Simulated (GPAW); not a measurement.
**AlN: converging an optical spectrum**

Aim: the local-field cutoff that the static response and the spectrum of AlN need.

Method: DFT, PBE, plane-wave PAW (GPAW data sets), scalar-relativistic, RPA, optical limit, in GPAW 26.7.0.

### Step 1. The structure

It takes space group F-43m (No. 216, cubic). Conventional cell: a = 4.368 Å, b = 4.368 Å, c = 4.368 Å, α = 90.00°, β = 90.00°, γ = 90.00°. Nearest to Al lie 4 N at 1.89 Å. Nearest to N lie 4 Al at 1.89 Å. Farther neighbours and most contacts between anions are not listed.

### Step 2. Ground state

The self-consistent density comes first; it also tells whether there is a gap, which decides the occupations and the need for a Drude term.

Contents of gs.py:

```python
from ase import Atoms
from ase.dft.bandgap import bandgap
from gpaw import GPAW, PW, FermiDirac

atoms = Atoms(['Al', 'N'],
              cell=[[0.000000000000, 2.183993559600, 2.183993559600],
                    [2.183993559600, 0.000000000000, 2.183993559600],
                    [2.183993559600, 2.183993559600, 0.000000000000]],
              scaled_positions=[[0.000000000000, 0.000000000000, 0.000000000000],
                                [0.250000000000, 0.250000000000, 0.250000000000]],
              pbc=[True, True, True])
atoms.calc = GPAW(mode=PW(550), xc='PBE', kpts={'size': (9, 9, 9), 'gamma': True},
                  occupations=FermiDirac(0.05), maxiter=150, txt='gs.txt')
print('energy (eV)', atoms.get_potential_energy())
print('Fermi level (eV)', atoms.calc.get_fermi_level())
print('valence electrons', atoms.calc.get_number_of_electrons())
print('gap (eV)', bandgap(atoms.calc, output=None)[0])
print('direct gap (eV)', bandgap(atoms.calc, direct=True, output=None)[0])
atoms.calc.write('gs.gpw')
```

Run with:

```sh
> OMP_NUM_THREADS=1 python gs.py
```

Numbers of over 12 decimals in the logs are rounded to 6 here.

What it wrote:

```text
__  _  _
 | _ |_)|_||  |
 |__||  | ||/\| - 26.7.0

Versions:
  Python: 3.12.14
  ASE:    3.29.0
  Numpy:  2.5.5
  Scipy:  1.18.1
  Libxc:  7.0.0

Input parameters:
  mode=PW(ecut=550.0),
  kpts=MonkhorstPack(size=(9, 9, 9), gamma=True),
  maxiter=150,
  occupations=Occupations(name='fermi-dirac', width=0.05, fixmagmom=False),
  xc=XC(name='PBE')

Diagonalizing LCAO Hamiltonian
Converting LCAO to pw mode

           N
[...]
|          6 |        18.549 |     0.000 |
|          7 |        18.549 |     0.000 |

Gap: 3.473 eV
Transition (v -> c):
  (s=0, k=0, n=3, [0.00, 0.00, 0.00]) -> (s=0, k=30, n=4, [0.44, 0.44, 0.00])
Direct/indirect transitions are different
Direct gap: 4.150 eV
Transition at: (s=0, k=0, n=3, [0.00, 0.00, 0.00])

--- standard output ---
energy (eV) -14.482253
Fermi level (eV) 6.985475
valence electrons 8.0
gap (eV) 3.472803
direct gap (eV) 4.150306
[key lines of the parts left out:]
Converged in 8 steps
Free energy:     -14.482253
dipole moment: (-8.599695, -8.599695, -8.599695)  # |e|*Ang
```

The job ended after 4.1 s (1 thread of Arm Neoverse V2, shared host; peak memory 0.12 GiB).

There is a gap, 3.47 eV on this mesh (points off the mesh can give less), so no carriers' term is needed.

### Step 3. Bands for the response

The response needs many more empty bands than the density does.

Contents of nscf.py:

```python
from ase.dft.bandgap import bandgap
from gpaw import GPAW, FermiDirac

calc = GPAW('gs.gpw').fixed_density(kpts={'size': (16, 16, 16), 'gamma': True}, nbands=25, convergence={'bands': 19},
                                    occupations=FermiDirac(0.001), txt='nscf.txt')
print('gap (eV)', bandgap(calc, output=None)[0])
print('direct gap (eV)', bandgap(calc, direct=True, output=None)[0])
print('top band over the Fermi level (eV)', min(calc.get_eigenvalues(kpt=k)[18] for k in range(len(calc.get_ibz_k_points()))) - calc.get_fermi_level())
calc.write('full.gpw', mode='all')
```

Run with:

```sh
> OMP_NUM_THREADS=1 python nscf.py
```

What it wrote:

```text
Diagonalizing LCAO Hamiltonian
Converting LCAO to pw mode
convergence criteria:
- Maximum integral of absolute [eigenst]ate change: 4e-08 eV^2 / valence electron
maximum number of iterations: 150

SCF iterations
|iter     |      energy | eigst |  dens |
|iter:   1||             | +3.22 |       |
|iter:   2||             | +1.48 |       |
|iter:   3||             | -0.99 |       |
|iter:   4||             | -2.74 |       |
|iter:   5||             | -4.73 |       |
|iter:   6||             | -6.27 |       |
|iter:   7||             | -7.48c|       |
SCF steps: 7
  __  _  _
 | _ |_)|_||  |
 |__||  | ||/\| - 26.7.0

Versions:
  Python: 3.12.14
  ASE:    3.29.0
  Numpy:  2.5.5
  Scipy:  1.18.1
  Libxc:  7.0.0

Input parameters:
  mode=PW(ecut=550.0),
  convergence={'bands': 19},
  gpts=array([18, 18, 18]),
  kpts=MonkhorstPack(size=(16, 16, 16), gamma=True),
  maxiter=150,
  nbands=25,
  occupations=Occupations(name='fermi-dirac', width=0.001, fixmagmom=False),
  parallel={},
  xc=XC(name='PBE')

--- standard output ---
gap (eV) 3.287599
direct gap (eV) 4.150306
top band over the Fermi level (eV) 35.416421
```

Wall time 30 s (1 thread); peak memory 0.18 GiB.

### Step 4. Dielectric function, RPA

Transitions between filled and empty bands, summed over the zone, give the optical response, so mesh, band count and broadening shape it.

The induced potential is part of this response.

Contents of df.py:

```python
from gpaw.response.df import DielectricFunction

df = DielectricFunction('full.gpw', frequencies={'type': 'nonlinear', 'domega0': 0.03, 'omega2': 8},
                        ecut=70,
                        eta=0.12,
                        nbands=19,
                        txt='df.txt')
for direction in ['x']:
    df.get_dielectric_function(xc='RPA', direction=direction, filename=f'df_{direction}.csv')
```

Run with:

```sh
> OMP_NUM_THREADS=1 python df.py
```

What it wrote:

```text
Using integrator: PointIntegrator
NonLinearFrequencyDescriptor(from 0.000 to 60.499 eV, 489 points)
Nonperiodic BCs:  [False False False]
Using integrator: PointIntegrator
NonLinearFrequencyDescriptor(from 0.000 to 60.499 eV, 489 points)
Nonperiodic BCs:  [False False False]

Calculating chi0 body with:
    Ground state adapter containing:
    Number of spins: 1
    Number of kpoints: 4096
    Number of irreducible kpoints: 145
    Number of completely occupied states: 4
    Number of partially occupied states: 4

    Linear response parametrization:
    q_c: [0.0, 0.0, 0.0]
[...]
Calculating chi0 optical extensions with:
    Ground state adapter containing:
    Number of spins: 1
    Number of kpoints: 4096
    Number of irreducible kpoints: 145
    Number of completely occupied states: 4
    Number of partially occupied states: 4

    Linear response parametrization:
    Number of frequency points: 489
    Planewave cutoff: 70.0
    Number of bands: 19
    Number of planewaves: 27
    Broadening (eta): 0.12
Integrating chi0 head and wings.

Symmetries of q_c:
    Direct symmetries (Uq -> q): 24
    Indirect symmetries (TUq -> q): 24
In total 48 allowed symmetries.

145 groups of equivalent kpoints. 96.4599609375% reduction.

Integral kind: spectral function wings
```

Run time: 4.7 s. Hardware: 1 thread; peak memory 0.21 GiB.

Values under the direct gap are tails of Lorentzian lines. Table of Im ε, E ∥ x by photon energy; read off at these points:

| photon energy (eV) | Im ε, E ∥ x |
| --- | --- |
| 0.00 | 0 |
| 0.50 | 0.00612 |
| 1.00 | 0.0127 |
| 1.50 | 0.0201 |
| 2.00 | 0.0292 |
| 2.50 | 0.0413 |
| 3.00 | 0.0591 |
| 3.50 | 0.0906 |
| 4.00 | 0.200 |
| 4.50 | 0.804 |
| 5.00 | 1.24 |
| 5.50 | 2.25 |
| 6.00 | 3.61 |
| 6.50 | 4.06 |
| 6.93 | 6.72 |
| 7.00 | 6.56 |
| 7.50 | 6.97 |
| 8.00 | 7.28 |
| 8.50 | 4.42 |
| 9.00 | 2.46 |
| 9.50 | 4.16 |
| 10.00 | 4.51 |
| 10.50 | 4.12 |
| 11.00 | 4.27 |
| 11.18 | 4.62 |
| 11.50 | 4.23 |
| 12.00 | 3.69 |
| 12.50 | 4.27 |
| 13.00 | 4.92 |
| 13.50 | 3.38 |

The most distinct maxima of the Im ε, E ∥ x lie at 8.03, 9.96, 11.18 and 13.00 eV, the highest at 8.03 eV. 

### Step 5. Local-field cutoff

This series holds local fields. The dielectric matrix grows with this cutoff, and its cost grows faster.

df.py: that of step 4 with these lines changed.

```diff
@@ -3,3 +3,3 @@
 df = DielectricFunction('full.gpw', frequencies={'type': 'nonlinear', 'domega0': 0.03, 'omega2': 8},
-                        ecut=70,
+                        ecut=20,
                         eta=0.12,
```

The other runs of the series differ from it in this setting alone.

| local-field cutoff | electronic dielectric constant ε∞, mean over x, y and z (by symmetry where fewer were run) | against the last (%) | main peak (eV) | curve against the last (%) | time | memory (GiB) |
| --- | --- | --- | --- | --- | --- | --- |
| 20 eV | 4.703 | +9.94 | 7.59 | 18.5 | 34 s | 0.2 |
| 35 eV | 4.402 | +2.91 | 7.59 | 5.7 | 34 s | 0.2 |
| 50 eV | 4.402 | +2.91 | 7.59 | 5.7 | 34 s | 0.2 |
| 70 eV | 4.362 | +1.98 | 8.04 | 3.4 | 34 s | 0.21 |
| 90 eV | 4.314 | +0.86 | 8.05 | 1.4 | 34 s | 0.25 |
| 110 eV | 4.298 | +0.47 | 8.05 | 0.8 | 35 s | 0.27 |
| 140 eV | 4.295 | +0.40 | 8.05 | 0.7 | 35 s | 0.29 |
| 180 eV | 4.282 | +0.11 | 8.05 | 0.2 | 37 s | 0.48 |
| 230 eV | 4.277 | +0.00 | 8.05 | 0.0 | 40 s | 0.83 |

The curve's departure is the area between Im ε of a run and of the last, over the area under the last, as far as both reach. Times are for 1 thread of Arm Neoverse V2, shared host, the bands' step included.

The Im ε has structure finer than the step of the table below, so its rows give means over 0.5 eV, whole bins alone (the curve runs from 0 to 14.0 eV). Peaks (eV: height): 20 eV 6.87: 7.50, 8.03: 7.89, 9.96: 4.98, 11.18: 6.21, 12.18: 6.04; 90 eV 8.03: 7.43, 9.96: 4.59, 11.18: 4.67, 13.00: 4.93; 230 eV 8.03: 7.41, 9.96: 4.55, 11.25: 4.69, 13.00: 4.94.

The runs together. Table of Im ε by photon energy; means over each step:

| photon energy (eV) | 20 eV | 90 eV | 230 eV |
| --- | --- | --- | --- |
| 0.5 | 0.00686 | 0.00595 | 0.00582 |
| 1.0 | 0.0142 | 0.0123 | 0.0120 |
| 1.5 | 0.0225 | 0.0195 | 0.0191 |
| 2.0 | 0.0327 | 0.0284 | 0.0277 |
| 2.5 | 0.0463 | 0.0401 | 0.0391 |
| 3.0 | 0.0662 | 0.0573 | 0.0558 |
| 3.5 | 0.102 | 0.0886 | 0.0860 |
| 4.0 | 0.236 | 0.209 | 0.201 |
| 4.5 | 0.732 | 0.653 | 0.625 |
| 5.0 | 1.54 | 1.33 | 1.27 |
| 5.5 | 2.83 | 2.33 | 2.25 |
| 6.0 | 4.13 | 3.42 | 3.29 |
| 6.5 | 5.21 | 4.24 | 4.09 |
| 7.0 | 6.98 | 5.98 | 5.80 |
| 7.5 | 7.45 | 6.65 | 6.51 |
| 8.0 | 7.27 | 6.89 | 6.89 |
| 8.5 | 4.53 | 4.31 | 4.36 |
| 9.0 | 3.33 | 2.75 | 2.75 |
| 9.5 | 4.56 | 3.84 | 3.81 |
| 10.0 | 4.47 | 4.13 | 4.10 |
| 10.5 | 4.54 | 3.89 | 3.86 |
| 11.0 | 5.63 | 4.28 | 4.26 |
| 11.5 | 5.69 | 4.35 | 4.37 |
| 12.0 | 5.44 | 4.00 | 4.03 |
| 12.5 | 5.59 | 4.33 | 4.35 |
| 13.0 | 4.90 | 4.68 | 4.69 |
| 13.5 | 3.32 | 3.55 | 3.55 |

From 90 eV on, the result stays within 1 % of the last run, at 86 % of its time. The whole curve is within 5 % from 70 eV on. The first run holds no local fields at all, since the cutoff lies under the shortest reciprocal vector.

### Step 6. Results

| Item | Value |
| --- | --- |
| local-field cutoff | 90 eV (4.314, 34 s) |

What this shows: Settings that hold the static response within 1 %: local-field cutoff: 90 eV. The cheapest run is off by 9.9 %. For the whole curve within 5 %: local-field cutoff: 70 eV. The other settings weren't varied here. Convergence concerns the numerics only. Excitons and phonon-assisted transitions are missing; PBE gaps are as a rule too small, which pulls the onset down and ε∞ up. The sum runs over mesh points, so small or evenly spaced maxima can still be ripples of the mesh.

[Machine, clock and banner lines and Python warnings are left out of the logs.]

[Logs are printed without paths, hosts, clocks, repeated set-up lines and the standing remarks that a program may print on its own settings, such as how far it seeks lower states.]

[Hosts, paths, dates, database ids (printed as entryN), source tags and the programs' standing remarks are cut or masked in the printed files.]
